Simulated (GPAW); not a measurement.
# I K ELNES/XANES of AgI (Fm-3m) from DFT, part 2 of 2

What does one-electron theory with a core hole give for the I K edge of AgI (Fm-3m)?

GPAW 26.7.0; X-ray absorption from dipole matrix elements to empty bands, plane-wave PAW LDA.

So far. Step 2 (Ground state of the crystal): The mesh shows a gap of 0.63 eV, so the hole is first treated in a charged cell, without the excited electron. Step 3 (Spectrum without a core hole, ): The program stopped, so this step gives no result.

### 5. Spectrum with FCH, I atom 1

The holes are 6.1 Å apart. In GPAW the data set carries the hole's charge, so charge=0 means a charged cell and charge=-1 a neutral one. The excited electron is left out and a uniform background balances the charge. After the field has converged, empty bands are computed with the density fixed and the dipole matrix elements are summed.

The absorber has 6 Ag at 3.03 Å (octahedral, site symmetry m-3m).

xas.py

```python
import numpy as np
from ase import Atoms
from ase.parallel import parprint, paropen
from gpaw import GPAW, PW, FermiDirac, Mixer, MixerDif, setup_paths
from gpaw.test import gen
setup_paths.insert(0, '.')
gen('I', name='fch1s', xcname='LDA', corehole=(1, 0, 1), write_xml=True)
from gpaw.mpi import world
world.barrier()

atoms = Atoms('I4Ag4',
    cell=[[0, 0, 6.067],
     [6.067, 0, 0],
     [0, 6.067, 0]],
    scaled_positions=[[0.5, 0.5, 0.5],
     [0.5, 0, 0],
     [0, 0, 0.5],
     [0, 0.5, 0],
     [0, 0, 0],
     [0, 0.5, 0.5],
     [0.5, 0.5, 0],
     [0.5, 0, 0.5]],
    pbc=True)
atoms.calc = calc = GPAW(legacy_gpaw=True, mode=PW(430, force_complex_dtype=True), xc='LDA', setups={0: 'fch1s'},
    kpts={'size': (3, 3, 3), 'gamma': True}, occupations=FermiDirac(0.02),
    charge=0, mixer=Mixer(0.1, 5, 50), maxiter=150,
    convergence={'density': 0.0001, 'eigenstates': 1e-6}, txt='scf.txt')
energy = atoms.get_potential_energy() + calc.get_reference_energy()
ef = calc.get_fermi_level()
out = dict(energy=energy, fermi=ef, forces=atoms.get_forces().tolist())
parprint(f'all-electron energy {energy:.4f} eV, Fermi level {ef:.4f} eV')
ev = np.array([[calc.get_eigenvalues(k, s) for k in range(len(calc.get_ibz_k_points()))] for s in range(calc.get_number_of_spins())])
out['homo'], out['lumo'], out['counts'] = ev[ev < ef].max(), ev[ev > ef].min(), sorted(set((ev < ef).sum((0, 2)).tolist()))
out['filled'] = (ev[:, 0] < ef).sum(1).tolist()

from ase.units import Ha
from gpaw.xas import dipole_matrix_elements
nb = int(calc.get_number_of_electrons() / 2) + 136
top, nb = nb, nb + 8 + nb // 12
nscf = calc.fixed_density(kpts={'size': (3, 3, 3), 'gamma': True}, nbands=nb,
    convergence={'bands': top, 'eigenstates': 5e-3}, maxiter=60, txt='nscf.txt')
cell = atoms.cell.array
ops = [cell.T @ U.T @ np.linalg.inv(cell.T) for U in nscf.wfs.kd.symmetry.op_scc]
filled = [48]  # bands filled in the ground state, by spin
E = np.arange(-6, 34, 0.1)
fwhm = np.interp(E, [4, 25], [10.6, 10.6])
Y, X, zero, highest = 0, 0, 1e9, 1e9
for spin in range(nscf.get_number_of_spins()):
    wfs = nscf.wfs
    mine = wfs.bd.get_slice()  # this rank's bands
    A = dipole_matrix_elements(wfs.setups[0])
    eps = np.zeros((wfs.kd.nibzkpts, nb))
    d = np.zeros((3, A.shape[1], wfs.kd.nibzkpts, nb), complex)
    for kpt in wfs.kpt_u:
        if kpt.s == spin and 0 in kpt.P_ani:
            eps[kpt.k, mine] = kpt.eps_n * Ha
            d[:, :, kpt.k, mine] = (kpt.weight * wfs.nspins / 2) ** 0.5 * np.inner(A, kpt.P_ani[0])
    world.sum(eps)
    world.sum(d)
    T = np.einsum('amkn,bmkn->abkn', d, d.conj()).real
    T = sum(np.einsum('ai,ijkn,bj->abkn', R, T, R) for R in ops) / len(ops)
    empty = np.ones_like(eps, bool) & (np.arange(nb) >= filled[spin])
    zero, highest = min(zero, eps[empty].min()), min(highest, eps[:, top - 1].min())
    lines = [(eps, T, empty)] if spin == 0 else lines + [(eps, T, empty)]
for eps, T, empty in lines:
    f = np.einsum('aakn->akn', T).reshape(3, -1)
    x = eps.ravel() - zero
    w = np.interp(x, E, fwhm) / 2.35482
    g = np.exp(-0.5 * ((E[:, None] - x) / w) ** 2) / (w * (2 * np.pi) ** 0.5)
    Y = Y + (f * empty.ravel()) @ g.T
    X = X + (f * ~empty.ravel()) @ g.T
out.update(E=E.round(2).tolist(), xas=Y.tolist(), xes=X.tolist(), zero=zero, valid=highest - zero, nk=len(eps), nb=nb)
for i in range(0, len(E), 10):
    parprint(f'{E[i]:7.2f}', *(f'{v:10.3e}' for v in Y[:, i]))
import json
with paropen('out.json', 'w') as f:
    json.dump(out, f)
```

Launch:

```console
$ OMP_NUM_THREADS=1 mpirun -n 4 gpaw python xas.py
```

Numbers of over 12 decimals in the logs are rounded to 6 here.

Log:

```text
Input parameters:
  convergence: {density: 0.0001,
                eigenstates: 1e-06}
  kpts: {gamma: True,
         size: (3, 3, 3)}
  maxiter: 150
  mixer: {backend: pulay,
          beta: 0.1,
          method: separate,
          nmaxold: 5,
          weight: 50}
  mode: {ecut: 430.0,
         force_complex_dtype: True,
         name: pw}
  occupations: {fixmagmom: False,
                name: fermi-dirac,
                width: 0.02}
  setups: {0: fch1s}

Initialize ...

[... PAW data sets ...]

Reference energy: -1318148.827989  # eV

Spin-paired calculation

[... convergence settings ...]
Symmetries present (total): 48
  [... symmetry matrices ...]

27 k-points: 3 x 3 x 3 Monkhorst-Pack grid
4 k-points in the irreducible part of the Brillouin zone
       k-points in crystal coordinates                weights
   0:     0.00000000    0.00000000    0.00000000          1/27
   1:     0.33333333    0.00000000    0.00000000          6/27
   2:     0.33333333    0.33333333    0.00000000         12/27
   3:     0.33333333    0.33333333    0.33333333          8/27

Wave functions: Plane wave expansion
  Cutoff energy: 430.000 eV
  Number of coefficients (min, max): 4516, 4553
  Pulay-stress correction: 0.000000 eV/Ang^3 (de/decut=0.000000)
  Using FFTW library
  Wavefunction extrapolation:
    Improved wavefunction reuse through dual PAW basis

Occupation numbers: Fermi-Dirac:
  width: 0.0200  # eV

Eigensolver
   Davidson(niter=2)

Densities:
  Coarse grid: 30*30*30 grid
  Fine grid: 60*60*60 grid
  Total Charge: 1.000000

Density mixing:
  Method: separate
  Backend: pulay
  Linear mixing parameter: 0.1
  old densities: 5
  Width of damping distribution: 1.1
  Damping of long wavelength oscillations: 50

[... Hamiltonian set-up ...]
Number of atoms: 8
Number of atomic orbitals: 64
Number of bands in calculation: 62
Number of valence electrons: 96
Bands to converge: occupied

... initialized

Initializing position-dependent things.

Density initialized from atomic densities
Creating initial wave functions:
  62 bands from LCAO basis set

         Ag     I
       I      Ag

         I      Ag
       Ag     I

Atomic positions and initial magnetic moments

Positions:
   0 I      3.033500    3.033500    3.033500    ( 0.0000,  0.0000,  0.0000)
   1 I      0.000000    0.000000    3.033500    ( 0.0000,  0.0000,  0.0000)
   2 I      0.000000    3.033500    0.000000    ( 0.0000,  0.0000,  0.0000)
   3 I      3.033500    0.000000    0.000000    ( 0.0000,  0.0000,  0.0000)
   4 Ag     0.000000    0.000000    0.000000    ( 0.0000,  0.0000,  0.0000)
   5 Ag     3.033500    3.033500    0.000000    ( 0.0000,  0.0000,  0.0000)
   6 Ag     3.033500    0.000000    3.033500    ( 0.0000,  0.0000,  0.0000)
   7 Ag     0.000000    3.033500    3.033500    ( 0.0000,  0.0000,  0.0000)

Unit cell:
           periodic     x           y           z      points  spacing
  1. axis:    yes    0.000000    0.000000    6.067000    30     0.2022
  2. axis:    yes    6.067000    0.000000    0.000000    30     0.2022
  3. axis:    yes    0.000000    6.067000    0.000000    30     0.2022

  Lengths:   6.067000   6.067000   6.067000
  Angles:   90.000000  90.000000  90.000000

Effective grid spacing dv^(1/3) = 0.2022

iter:   1   -40.240378
iter:   2   -39.494751   -2.08  -1.46
iter:   3   -38.735517   -1.73  -1.54
iter:   4   -38.725444   -3.56  -1.86
iter:   5   -39.344911   -1.83  -1.86
iter:   6   -38.835623   -2.56  -1.82
iter:   7   -38.686743   -2.77  -2.12
iter:   8   -38.683356   -4.26  -2.58
iter:   9   -38.644100c  -3.18  -2.59
iter:  10   -38.643268c  -4.35  -3.15
iter:  11   -38.643240c  -5.64  -3.32
iter:  12   -38.643233c  -5.49  -3.46
iter:  13   -38.643226c  -6.18c -3.69
iter:  14   -38.643217c  -6.33c -4.19c

Converged after 14 iterations.

Dipole moment: (0.000000, 0.000000, 0.000000) |e|*Ang

Energy contributions relative to reference atoms: (reference = -1318148.827989)

Kinetic:        -19.684558
Potential:       +0.500302
External:        +0.000000
XC:             -19.677767
Entropy (-ST):   -0.000003
Local:           +0.218807
SIC:             +0.000000
--------------------------
Free energy:    -38.643219
Extrapolated:   -38.643217

Showing only first 2 kpts
 Kpt  Band  Eigenvalues  Occupancy
  0    46      3.32109    2.00000
  0    47      3.32109    2.00000
  0    48      5.07337    0.00006
  0    49      5.08137    0.00004

  1    46      3.26633    2.00000
  1    47      3.26633    2.00000
  1    48      6.10924    0.00000
[...]
Fermi level: 4.86642

Gap: 0.453 eV
Transition (v -> c):
  (s=0, k=3, n=47, [0.33, 0.33, 0.33]) -> (s=0, k=0, n=48, [0.00, 0.00, 0.00])
Direct/indirect transitions are different
Direct gap: 1.752 eV
Transition at: (s=0, k=0, n=47, [0.00, 0.00, 0.00])

Forces in eV/Ang:
  0 I    -0.00000    0.00000    0.00000
  1 I     0.00000    0.00000    0.00000
  2 I     0.00000   -0.00000    0.00000
  3 I     0.00000    0.00000    0.00000
  4 Ag   -0.00000    0.00000   -0.00000
  5 Ag    0.00000    0.00000   -0.00000
  6 Ag    0.00000   -0.00000    0.00000
  7 Ag    0.00000    0.00000    0.00000
Scalar-relativistic atomic LDA calculation for I (Iodine, Z=53)
Core hole in 1s state (1s occupation: 1.0)
750 radial gridpoints.
|------------------------------------------------|
|------------------------------------------------|
[... the atom generator's iteration count ...]

Energy contributions:
-------------------------
Kinetic:    +6122.337020
XC:          -158.436871
Potential: -11848.945590
-------------------------
Total:      -5885.045442

state      eigenvalue         ekin         rmax
-----------------------------------------------
1s^1.0 : -1235.479248  1558.881546        0.018
2s^2.0 :  -194.227676   332.768299        0.098
2p^6.0 :  -176.385834   315.932535        0.078
3s^2.0 :   -40.048578    97.717994        0.281
3p^6.0 :   -33.997316    91.257609        0.273
3d^10.0:   -24.456570    83.951423        0.226
4s^2.0 :    -7.509159    28.387027        0.665
4p^6.0 :    -5.547526    24.767986        0.694
4d^10.0:    -2.566635    18.548124        0.747
5s^2.0 :    -1.064829     5.303220        1.617
5p^5.0 :    -0.632163     3.671630        1.866
-----------------------------------------------
(units: Bohr and Hartree)

Generating PAW setup
Kinetic energy of the core from tauc = 6268.575214259689
Cutoffs:
rc(s)=2.200
rc(p)=2.200
rc(d)=2.200
rc(vbar)=1.980
rc(comp)=2.200
rc(nct)=2.200

Kinetic energy of the core states: 6093.372428
Charge: 1.0
Core electrons: 45.0
Valence electrons: 7.0
Pseudo-core charge: 1.386204
Shape function alpha=2.066
Pseudo-electron charge 9.516653
state    eigenvalue         norm
--------------------------------
5s(2) :    -1.064829     1.384043
*s    :    -0.064829
5p(5) :    -0.632163     1.072473
*p    :     0.367837
*d    :     0.000000
--------------------------------

Diagonalizing with gridspacing h=0.050

state   all-electron     PAW
-------------------------------
5s:      -1.064829    -1.065317
5p:      -0.632163    -0.632599
*d:                   -0.158254
*f:                   -0.020468
-------------------------------
all-electron energy -1318187.4712 eV, Fermi level 4.8664 eV
[...]
31.00  1.118e-08  1.118e-08  1.118e-08
  32.00  1.085e-08  1.085e-08  1.085e-08
  33.00  1.047e-08  1.047e-08  1.047e-08
```

Run time: 19 s. Hardware: 4 MPI ranks of Intel Xeon Platinum 8375C at 2.90GHz (Ice Lake), shared host; peak memory 0.32 GiB.

The I K spectrum, I atom 1, full core hole (charged cell) (energy from the lowest empty level; intensity scaled to a mean of 1 over the first 20 eV):

```tsv
E (eV)	intensity
-2.0	0.29
-1.5	0.34
-1.0	0.39
-0.5	0.44
0.0	0.50
0.5	0.56
1.0	0.62
1.5	0.68
2.0	0.74
2.5	0.80
3.0	0.85
3.5	0.90
4.0	0.95
4.5	0.99
5.0	1.03
5.5	1.05
6.0	1.07
6.5	1.09
7.0	1.10
7.5	1.10
8.0	1.10
8.5	1.09
9.0	1.08
9.5	1.07
10.0	1.05
10.5	1.04
11.0	1.03
11.5	1.02
12.0	1.01
12.5	1.00
13.0	1.00
13.5	1.00
14.0	1.00
14.5	1.01
15.0	1.02
15.5	1.04
16.0	1.05
16.5	1.07
17.0	1.09
17.5	1.11
18.0	1.13
18.5	1.16
19.0	1.18
19.5	1.20
20.0	1.22
20.5	1.24
21.0	1.26
21.5	1.28
22.0	1.29
22.5	1.30
23.0	1.31
23.5	1.32
24.0	1.32
24.5	1.32
25.0	1.32
25.5	1.31
26.0	1.30
26.5	1.29
27.0	1.28
27.5	1.27
28.0	1.26
28.5	1.25
29.0	1.23
29.5	1.22
30.0	1.20
30.5	1.19
31.0	1.17
31.5	1.15
32.0	1.14
```

Main maxima below 28 eV (height): 7.4 eV (1.10) and 24.2 eV (1.32). A K edge sees empty p states on the absorber.

The energy difference (zero at 33234 eV) isn't read as a photon energy: for so heavy an absorber the terms left out (the hole's spin, the functional's error) amount to tens of eV or more.

### 6. Cell without a hole, the energy reference

The cell and mesh change for the next run, so it gets a reference energy of its own.

scf.py

```python
import numpy as np
from ase import Atoms
from ase.parallel import parprint, paropen
from gpaw import GPAW, PW, FermiDirac, Mixer, MixerDif, setup_paths
from gpaw.test import gen
setup_paths.insert(0, '.')
gen('I', name='nch1s', xcname='LDA', corehole=(1, 0, 0), write_xml=True)
from gpaw.mpi import world
world.barrier()

atoms = Atoms('IAg',
    cell=[[0, 3.0335, 3.0335],
     [3.0335, 0, 3.0335],
     [3.0335, 3.0335, 0]],
    scaled_positions=[[0.5, 0.5, 0.5],
     [0, 0, 0]],
    pbc=True)
atoms.calc = calc = GPAW(legacy_gpaw=True, mode=PW(430, force_complex_dtype=True), xc='LDA', setups={0: 'nch1s'},
    kpts={'size': (5, 5, 5), 'gamma': True}, occupations=FermiDirac(0.02),
    charge=0, mixer=Mixer(0.1, 5, 50), maxiter=150,
    convergence={'density': 0.0001, 'eigenstates': 1e-6}, txt='scf.txt')
energy = atoms.get_potential_energy() + calc.get_reference_energy()
ef = calc.get_fermi_level()
out = dict(energy=energy, fermi=ef, forces=atoms.get_forces().tolist())
parprint(f'all-electron energy {energy:.4f} eV, Fermi level {ef:.4f} eV')
ev = np.array([[calc.get_eigenvalues(k, s) for k in range(len(calc.get_ibz_k_points()))] for s in range(calc.get_number_of_spins())])
out['homo'], out['lumo'], out['counts'] = ev[ev < ef].max(), ev[ev > ef].min(), sorted(set((ev < ef).sum((0, 2)).tolist()))
out['filled'] = (ev[:, 0] < ef).sum(1).tolist()
import json
with paropen('out.json', 'w') as f:
    json.dump(out, f)
```

Launch:

```console
$ OMP_NUM_THREADS=1 mpirun -n 4 gpaw python scf.py
```

Log:

```text
Input parameters:
  convergence: {density: 0.0001,
                eigenstates: 1e-06}
  kpts: {gamma: True,
         size: (5, 5, 5)}
  maxiter: 150
  mixer: {backend: pulay,
          beta: 0.1,
          method: separate,
          nmaxold: 5,
          weight: 50}
  mode: {ecut: 430.0,
         force_complex_dtype: True,
         name: pw}
  occupations: {fixmagmom: False,
                name: fermi-dirac,
[...]
5s(2) :    -0.647743     1.314114
*s    :     0.352257
5p(5) :    -0.266097     1.052629
*p    :     0.733903
*d    :     0.000000
--------------------------------

Diagonalizing with gridspacing h=0.050

state   all-electron     PAW
-------------------------------
5s:      -0.647743    -0.648146
5p:      -0.266097    -0.266411
*d:                    0.036048
*f:                    0.073074
-------------------------------
all-electron energy -337854.0821 eV, Fermi level 5.1132 eV
[key lines of the parts left out:]
Converged after 10 iterations.
Dipole moment: (0.000000, 0.000000, 0.000000) |e|*Ang
Free energy:     -6.064661
Fermi level: 5.11318
```

Wall time 4.5 s (4 MPI ranks); peak memory 0.16 GiB; 17 s of CPU time.

### 7. Spectrum with FCH, I atom 1

A smaller cell brings the holes closer; here they are 4.3 Å apart.

Changed against the first core-hole run: supercell atoms from 8 to 2; the field's mesh follows (3×3×3 to 5×5×5).

xas.py: that of step 5 with these lines changed.

```diff
@@ -10,17 +10,11 @@
 
-atoms = Atoms('I4Ag4',
-    cell=[[0, 0, 6.067],
-     [6.067, 0, 0],
-     [0, 6.067, 0]],
+atoms = Atoms('IAg',
+    cell=[[0, 3.0335, 3.0335],
+     [3.0335, 0, 3.0335],
+     [3.0335, 3.0335, 0]],
     scaled_positions=[[0.5, 0.5, 0.5],
-     [0.5, 0, 0],
-     [0, 0, 0.5],
-     [0, 0.5, 0],
-     [0, 0, 0],
-     [0, 0.5, 0.5],
-     [0.5, 0.5, 0],
-     [0.5, 0, 0.5]],
+     [0, 0, 0]],
     pbc=True)
 atoms.calc = calc = GPAW(legacy_gpaw=True, mode=PW(430, force_complex_dtype=True), xc='LDA', setups={0: 'fch1s'},
-    kpts={'size': (3, 3, 3), 'gamma': True}, occupations=FermiDirac(0.02),
+    kpts={'size': (5, 5, 5), 'gamma': True}, occupations=FermiDirac(0.02),
     charge=0, mixer=Mixer(0.1, 5, 50), maxiter=150,
@@ -37,9 +31,10 @@
 from gpaw.xas import dipole_matrix_elements
-nb = int(calc.get_number_of_electrons() / 2) + 136
-top, nb = nb, nb + 8 + nb // 12
-nscf = calc.fixed_density(kpts={'size': (3, 3, 3), 'gamma': True}, nbands=nb,
-    convergence={'bands': top, 'eigenstates': 5e-3}, maxiter=60, txt='nscf.txt')
+nb = int(calc.get_number_of_electrons() / 2) + 37
+top = nb
+nscf = calc.fixed_density(kpts={'size': (5, 5, 5), 'gamma': True},
+    convergence={'eigenstates': 1.0}, txt='nscf.txt')
+nscf.diagonalize_full_hamiltonian(nbands=nb)
 cell = atoms.cell.array
 ops = [cell.T @ U.T @ np.linalg.inv(cell.T) for U in nscf.wfs.kd.symmetry.op_scc]
-filled = [48]  # bands filled in the ground state, by spin
+filled = [12]  # bands filled in the ground state, by spin
 E = np.arange(-6, 34, 0.1)
```

Launch:

```console
$ OMP_NUM_THREADS=1 mpirun -n 4 gpaw python xas.py
```

Log:

```text
Input parameters:
  convergence: {density: 0.0001,
                eigenstates: 1e-06}
  kpts: {gamma: True,
         size: (5, 5, 5)}
  maxiter: 150
  mixer: {backend: pulay,
          beta: 0.1,
          method: separate,
          nmaxold: 5,
          weight: 50}
  mode: {ecut: 430.0,
         force_complex_dtype: True,
         name: pw}
  occupations: {fixmagmom: False,
                name: fermi-dirac,
[...]
--------------------------
Free energy:    -20.665417
Extrapolated:   -20.665417

Showing only first 2 kpts
 Kpt  Band  Eigenvalues  Occupancy
[...]
1    12      6.92873    0.00000
  1    13     10.51868    0.00000

Fermi level: 4.73798

Gap: 1.517 eV
Transition (v -> c):
  (s=0, k=9, n=11, [0.40, 0.40, 0.40]) -> (s=0, k=0, n=12, [0.00, 0.00, 0.00])
Direct/indirect transitions are different
Direct gap: 3.269 eV
Transition at: (s=0, k=7, n=11, [0.40, 0.40, 0.00])

Errorcode: 42
[key lines of the parts left out:]
Converged after 3 iterations.
Dipole moment: (0.000000, 0.000000, 0.000000) |e|*Ang
```

Run time: 15 s. Hardware: 4 MPI ranks; peak memory 0.17 GiB.

The run ended with an error.

The program stopped, so this step gives no result.

### 8. What came out

```yaml
absorber_and_edge: I K, atom 1 of the ground-state input (counted from 1)
surroundings: 6 Ag at 3.03 Å (octahedral, site symmetry m-3m)
highest_intensity_below_24_ev: 23.8 eV above the zero, height 1.32
```

**Reading.** The I K edge of atom 1, with 6 Ag at 3.03 Å (octahedral, site symmetry m-3m), has its main maxima at 7.4 eV (1.10) and 24.2 eV (1.32) above the zero (Gaussian full width 10.6 eV). The script folds with a Gaussian, whereas the core hole's own line is a Lorentzian, so the onset is too steep and the first peak too high. The holes are only 6.1 Å apart, so the shape is probably not converged with cell size; no larger cell was run here. Lifetime broadening is put in by hand, and intensities beyond about 20 eV depend on it and on the partial waves. The structure is a published determination, not relaxed.

[Banner, clock and machine lines of the logs are left out without a mark of their own.]

[Logs are printed without paths, hosts, clocks, repeated set-up lines and the standing remarks that a program may print on its own settings, such as how far it seeks lower states.]

[Hosts, paths, dates, database ids (printed as entryN), source tags and the programs' standing remarks are cut or masked in the printed files.]

[Lists of maxima count a maximum above −3 eV only where it reaches 4 % of the highest in the window and stands out from its surroundings by 2 % of it (1.5 % where it reaches 55 %); shoulders and weaker maxima are passed over, and of the rest the first, up to two pre-edge ones and the few strongest are named.]
